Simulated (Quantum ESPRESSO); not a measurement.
**Magnetic state of GdMg3 from several starts**

A self-consistent run ends on one state, which hangs on the start. Several orders of GdMg3 are started in Quantum ESPRESSO and their energies compared.

Main program and level: Quantum ESPRESSO 7.5; PBE with U = 3.6 eV on Gd f (atomic projectors); plane waves with SSSP 1.3 efficiency PBE potentials, no spin-orbit coupling.

Most raw output is cut from this account.

### 1. Starting point

Symmetry: Fm-3m, No. 225, cubic system. The conventional cell has a = 7.310 Å, b = 7.310 Å, c = 7.310 Å, α = 90.00°, β = 90.00°, γ = 90.00°. Nearest to Gd lie 8 Mg at 3.17 Å. Mg has 8 Mg at 3.17 Å nearest. Mg has 4 Gd at 3.17 Å and 4 Mg at 3.17 Å nearest. Farther neighbours are not listed.

As a file:

```cif
data_structure
_symmetry_space_group_name_H-M 'P 1'
_symmetry_Int_Tables_number 1
_cell_length_a 5.1690
_cell_length_b 5.1690
_cell_length_c 5.1690
_cell_angle_alpha 60.000
_cell_angle_beta 60.000
_cell_angle_gamma 60.000
_cell_volume 97.65
loop_
_atom_site_label
_atom_site_type_symbol
_atom_site_fract_x
_atom_site_fract_y
_atom_site_fract_z
_atom_site_occupancy
Gd1 Gd 0.00000 0.00000 0.00000 1
Mg2 Mg 0.50000 0.50000 0.50000 1
Mg3 Mg 0.25000 0.25000 0.25000 1
Mg4 Mg 0.75000 0.75000 0.75000 1
```

The cell comes from the Crystallography Open Database.

### 2. Run 1, typed as ferro +

The signs are those of the starting moments on the seeded atoms, the atoms that are given a moment.

Input file pw.in:

```
&CONTROL
  calculation = 'scf'
  prefix = 'pwscf'
  outdir = './tmp'
  pseudo_dir = './pseudo'
  disk_io = 'nowf'
/
&SYSTEM
  ibrav = 0
  nat = 4
  ntyp = 2
  ecutwfc = 50
  ecutrho = 400
  nbnd = 23
  occupations = 'smearing'
  smearing = 'fd'
  degauss = 0.00999582
  nspin = 2
  starting_magnetization(1) = 0.3889
  starting_magnetization(2) = 0
/
&ELECTRONS
  conv_thr = 8d-09
  electron_maxstep = 150
  mixing_beta = 0.3
/
ATOMIC_SPECIES
Gd    157.2500 Gd.paw.z_18.atompaw.wentzcovitch.v1.2.upf
Mg     24.3050 Mg.pbe-n-kjpaw_psl.0.3.0.UPF
CELL_PARAMETERS bohr
   0.0000000000    6.9069489855    6.9069489855
   6.9069489855    0.0000000000    6.9069489855
   6.9069489855    6.9069489855    0.0000000000
ATOMIC_POSITIONS crystal
Gd      0.0000000000    0.0000000000    0.0000000000
Mg      0.5000000000    0.5000000000    0.5000000000
Mg      0.2500000000    0.2500000000    0.2500000000
Mg      0.7500000000    0.7500000000    0.7500000000
K_POINTS automatic
6 6 6 0 0 0
HUBBARD {atomic}
U Gd-4f 3.6000
```

Command:

```bash
$ OMP_NUM_THREADS=1 mpirun -n 4 pw.x -nk 4 -in pw.in > pw.out
```

It took 88 s on 4 MPI ranks of Intel Xeon 6975P-C (Granite Rapids), shared host; peak memory 1.3 GiB; 5.8 min of CPU time.

Spin moment in the atom's sphere by atom:

```csv
atom,spin moment in the atom's sphere (μB)
Gd1,7.17
Mg2,-0.03
Mg3,0.01
Mg4,0.01
```

Numbers from this step:

| Quantity | Value |
| --- | --- |
| smearing term TS | 0.1141 eV |
| magnetization | 7.315 μB |
| absolute magnetization | 7.437 μB |
| final state | ferromagnetic |

### 3. Run 2 (antiferro q=(0,0,1/2) +−)

The cell is doubled to 8 atoms to hold this order. The wavevector q is in fractions of the reciprocal vectors of the crystal's primitive cell, as the cells of these inputs are built from it; moments change sign between cells as cos(2π q·R).

Input file pw.in:

```
&CONTROL
  calculation = 'scf'
  prefix = 'pwscf'
  outdir = './tmp'
  pseudo_dir = './pseudo'
  disk_io = 'nowf'
/
&SYSTEM
  ibrav = 0
  nat = 8
  ntyp = 3
  ecutwfc = 50
  ecutrho = 400
  nbnd = 35
  occupations = 'smearing'
  smearing = 'fd'
  degauss = 0.00999582
  nspin = 2
  starting_magnetization(1) = 0.3889
  starting_magnetization(2) = -0.3889
  starting_magnetization(3) = 0
/
&ELECTRONS
  conv_thr = 1.6d-08
  electron_maxstep = 150
  mixing_beta = 0.3
/
ATOMIC_SPECIES
Gd1   157.2500 Gd.paw.z_18.atompaw.wentzcovitch.v1.2.upf
Gd2   157.2500 Gd.paw.z_18.atompaw.wentzcovitch.v1.2.upf
Mg     24.3050 Mg.pbe-n-kjpaw_psl.0.3.0.UPF
CELL_PARAMETERS bohr
   0.0000000000    6.9069489855    6.9069489855
   6.9069489855    0.0000000000    6.9069489855
  13.8138979710   13.8138979710    0.0000000000
ATOMIC_POSITIONS crystal
Gd1     0.0000000000    0.0000000000    0.0000000000
Gd2     0.0000000000    0.0000000000    0.5000000000
Mg      0.5000000000    0.5000000000    0.2500000000
Mg      0.5000000000    0.5000000000    0.7500000000
Mg      0.2500000000    0.2500000000    0.1250000000
Mg      0.2500000000    0.2500000000    0.6250000000
Mg      0.7500000000    0.7500000000    0.3750000000
Mg      0.7500000000    0.7500000000    0.8750000000
K_POINTS automatic
6 6 3 0 0 0
HUBBARD {atomic}
U Gd1-4f 3.6000
U Gd2-4f 3.6000
```

It took 6.4 min on 4 MPI ranks; peak memory 2.5 GiB; 25 min of CPU time.

Spin moment in the atom's sphere by atom:

```csv
atom,spin moment in the atom's sphere (μB)
Gd1,7.28
Gd2,-7.28
Mg3,0.00
Mg4,0.00
Mg5,0.00
Mg6,0.00
Mg7,0.00
Mg8,0.00
```

This step gave:

* smearing term TS: 0.2220 eV
* magnetization: 0 μB
* absolute magnetization: 15.64 μB
* final state: antiferromagnetic

### 4. Start 3: antiferro q=(0,1/2,1/2) +−

This order needs a doubled cell of 8 atoms.

Input file pw.in:

```
&CONTROL
  calculation = 'scf'
  prefix = 'pwscf'
  outdir = './tmp'
  pseudo_dir = './pseudo'
  disk_io = 'nowf'
/
&SYSTEM
  ibrav = 0
  nat = 8
  ntyp = 3
  ecutwfc = 50
  ecutrho = 400
  nbnd = 35
  occupations = 'smearing'
  smearing = 'fd'
  degauss = 0.00999582
  nspin = 2
  starting_magnetization(1) = 0.3889
  starting_magnetization(2) = -0.3889
  starting_magnetization(3) = 0
/
&ELECTRONS
  conv_thr = 1.6d-08
  electron_maxstep = 150
  mixing_beta = 0.3
/
ATOMIC_SPECIES
Gd1   157.2500 Gd.paw.z_18.atompaw.wentzcovitch.v1.2.upf
Gd2   157.2500 Gd.paw.z_18.atompaw.wentzcovitch.v1.2.upf
Mg     24.3050 Mg.pbe-n-kjpaw_psl.0.3.0.UPF
CELL_PARAMETERS bohr
   0.0000000000    6.9069489855    6.9069489855
  13.8138979710    0.0000000000   13.8138979710
  13.8138979710    6.9069489855    6.9069489855
ATOMIC_POSITIONS crystal
Gd1     0.0000000000    0.0000000000    0.0000000000
Gd2     0.0000000000    0.5000000000    0.0000000000
Mg      0.5000000000    0.0000000000    0.5000000000
Mg      0.5000000000    0.5000000000    0.5000000000
Mg      0.2500000000    0.0000000000    0.2500000000
Mg      0.2500000000    0.5000000000    0.2500000000
Mg      0.7500000000    0.0000000000    0.7500000000
Mg      0.7500000000    0.5000000000    0.7500000000
K_POINTS automatic
6 3 6 0 0 0
HUBBARD {atomic}
U Gd1-4f 3.6000
U Gd2-4f 3.6000
```

Wall time 7.4 min (4 MPI ranks); peak memory 2.7 GiB.

Spin moment in the atom's sphere by atom:

```csv
atom,spin moment in the atom's sphere (μB)
Gd1,7.26
Gd2,-7.26
Mg3,0.00
Mg4,0.00
Mg5,0.00
Mg6,0.00
Mg7,0.00
Mg8,0.00
```

This step gave:

| Quantity | Value |
| --- | --- |
| smearing term TS | 0.2145 eV |
| magnetization | 0 μB |
| absolute magnetization | 15.49 μB |
| final state | antiferromagnetic |

### 5. Run 4, typed as no spin polarisation

Input file pw.in:

```
&CONTROL
  calculation = 'scf'
  prefix = 'pwscf'
  outdir = './tmp'
  pseudo_dir = './pseudo'
  disk_io = 'nowf'
/
&SYSTEM
  ibrav = 0
  nat = 4
  ntyp = 2
  ecutwfc = 50
  ecutrho = 400
  nbnd = 20
  occupations = 'smearing'
  smearing = 'fd'
  degauss = 0.00999582
/
&ELECTRONS
  conv_thr = 8d-09
  electron_maxstep = 150
  mixing_beta = 0.3
/
ATOMIC_SPECIES
Gd    157.2500 Gd.paw.z_18.atompaw.wentzcovitch.v1.2.upf
Mg     24.3050 Mg.pbe-n-kjpaw_psl.0.3.0.UPF
CELL_PARAMETERS bohr
   0.0000000000    6.9069489855    6.9069489855
   6.9069489855    0.0000000000    6.9069489855
   6.9069489855    6.9069489855    0.0000000000
ATOMIC_POSITIONS crystal
Gd      0.0000000000    0.0000000000    0.0000000000
Mg      0.5000000000    0.5000000000    0.5000000000
Mg      0.2500000000    0.2500000000    0.2500000000
Mg      0.7500000000    0.7500000000    0.7500000000
K_POINTS automatic
6 6 6 0 0 0
HUBBARD {atomic}
U Gd-4f 3.6000
```

Wall time 2 min (4 MPI ranks); peak memory 1.2 GiB.

Numbers from this step:

* smearing term TS: 1.317 eV
* final state: non-magnetic (no spin polarisation)

### 6. Ranking

An order is kept where moments of 0.15 μB or more survive with the typed signs; meshes match where a doubled cell samples the same k points as the first cell.

Orders:

```csv
start,final state,typed order kept,energy over the lowest (meV a seeded atom),largest site moment (μB),net moment (μB a cell of the first run),mesh matched,CPU time (s)
ferro +,ferromagnetic,yes,32.5,7.171,7.315,yes,349.8
"antiferro q=(0,0,1/2) +-",antiferromagnetic,yes,0,7.279,0,yes,1524
"antiferro q=(0,1/2,1/2) +-",antiferromagnetic,yes,4.274,7.262,0,yes,1780
no spin polarisation,non-magnetic,-,12934,0,0,yes,471.4
```

### 7. The lowest state again, with its states saved

Input file pw.in:

```
&CONTROL
  calculation = 'scf'
  prefix = 'pwscf'
  outdir = './tmp'
  pseudo_dir = './pseudo'
  disk_io = 'low'
/
&SYSTEM
  ibrav = 0
  celldm(1) = 8
  nat = 8
  ntyp = 3
  ecutwfc = 50
  ecutrho = 400
  nbnd = 39
  occupations = 'smearing'
  smearing = 'fd'
  degauss = 0.00999582
  nspin = 2
  starting_magnetization(1) = 0.3889
  starting_magnetization(2) = -0.3889
  starting_magnetization(3) = 0
/
&ELECTRONS
  conv_thr = 1.6d-08
  electron_maxstep = 150
  mixing_beta = 0.3
/
ATOMIC_SPECIES
Gd1   157.2500 Gd.paw.z_18.atompaw.wentzcovitch.v1.2.upf
Gd2   157.2500 Gd.paw.z_18.atompaw.wentzcovitch.v1.2.upf
Mg     24.3050 Mg.pbe-n-kjpaw_psl.0.3.0.UPF
CELL_PARAMETERS alat
   0.0000000000000    0.8633686231884    0.8633686231884
   0.8633686231884    0.0000000000000    0.8633686231884
   1.7267372463768    1.7267372463768    0.0000000000000
ATOMIC_POSITIONS crystal
Gd1     0.0000000000    0.0000000000    0.0000000000
Gd2     0.0000000000    0.0000000000    0.5000000000
Mg      0.5000000000    0.5000000000    0.2500000000
Mg      0.5000000000    0.5000000000    0.7500000000
Mg      0.2500000000    0.2500000000    0.1250000000
Mg      0.2500000000    0.2500000000    0.6250000000
Mg      0.7500000000    0.7500000000    0.3750000000
Mg      0.7500000000    0.7500000000    0.8750000000
K_POINTS automatic
6 6 3 0 0 0
HUBBARD {atomic}
U Gd1-4f 3.6000
U Gd2-4f 3.6000
```

Wall time 5.3 min (4 MPI ranks); peak memory 2.5 GiB.

Numbers from this step:

| Item | Value |
| --- | --- |
| smearing term TS | 0.2220 eV |
| magnetization | 0 μB |
| absolute magnetization | 15.64 μB |
| final state | antiferromagnetic |
| largest moment | 7.279 μB |

### 8. Projections on atomic orbitals

projwfc.x projects the saved states on orthogonalised atomic orbitals of the pseudopotential files.

Wall time 7.2 s (4 MPI ranks); peak memory 0.63 GiB; 28 s of CPU time.

```csv
atom,moment in the sphere (μB),Löwdin moment (μB),Löwdin charge (e)
Gd1,7.279,7.523,17.739
Gd2,-7.279,-7.523,17.739
Mg3,0.000,0.000,2.071
Mg4,0.000,0.000,2.071
Mg5,0.004,-0.012,2.078
Mg6,-0.004,0.012,2.078
Mg7,-0.004,0.012,2.078
Mg8,0.004,-0.012,2.078
```

### 9. Occupations of the corrected shells in the lowest state

Occupations of the Hubbard shells:

```csv
block,type,shell,spin,electrons,occupation numbers
1,Gd1,4f,up,7.011,1.002 1.002 1.002 1.002 1.002 1.002 1.002
1,Gd1,4f,down,0.0195,0.001 0.002 0.002 0.002 0.004 0.005 0.005
2,Gd2,4f,up,0.0195,0.001 0.002 0.002 0.002 0.004 0.005 0.005
2,Gd2,4f,down,7.011,1.002 1.002 1.002 1.002 1.002 1.002 1.002
```

### 10. Results

| Property | Result |
| --- | --- |
| lowest state found | antiferromagnetic (from antiferro q=(0,0,1/2) +-) |
| largest site moment | 7.28 μB |
| next state with moments | antiferromagnetic, 4.27 meV a seeded atom higher |
| state without moments (under the same U) | 12934 meV a seeded atom higher |

Under a U the spinless run pays the Hubbard penalty of a partly filled shell, so its energy overstates what forming the moments gains. The largest moment reads 7.28 μB in the sphere and 7.52 μB by Löwdin projection; a site moment hangs on how space is shared out. Only these 4 starts were compared; other wavevectors, canted and longer-period orders were not. The 4f shell is half filled, so the spin-only picture is fair. Energies are free energies at an electronic temperature of 1580 K, which lowers moments and differences where the moments are itinerant. In another run degenerate orbitals of a corrected shell are partly filled, so under the U its energy may be too high.

[Logs and program files are shortened in this print: banners, set-up blocks, solver, clock and traceback lines can be left out without a mark of their own.]

[Logs are printed without paths, hosts, clocks, repeated set-up lines and the standing remarks that a program may print on its own settings, such as how far it seeks lower states.]

[Hosts, paths, dates, database ids (printed as entryN), source tags and the programs' standing remarks are cut or masked in the printed files.]

[Where a cell is said to come from a database of computed structures, the database is the Materials Project.]
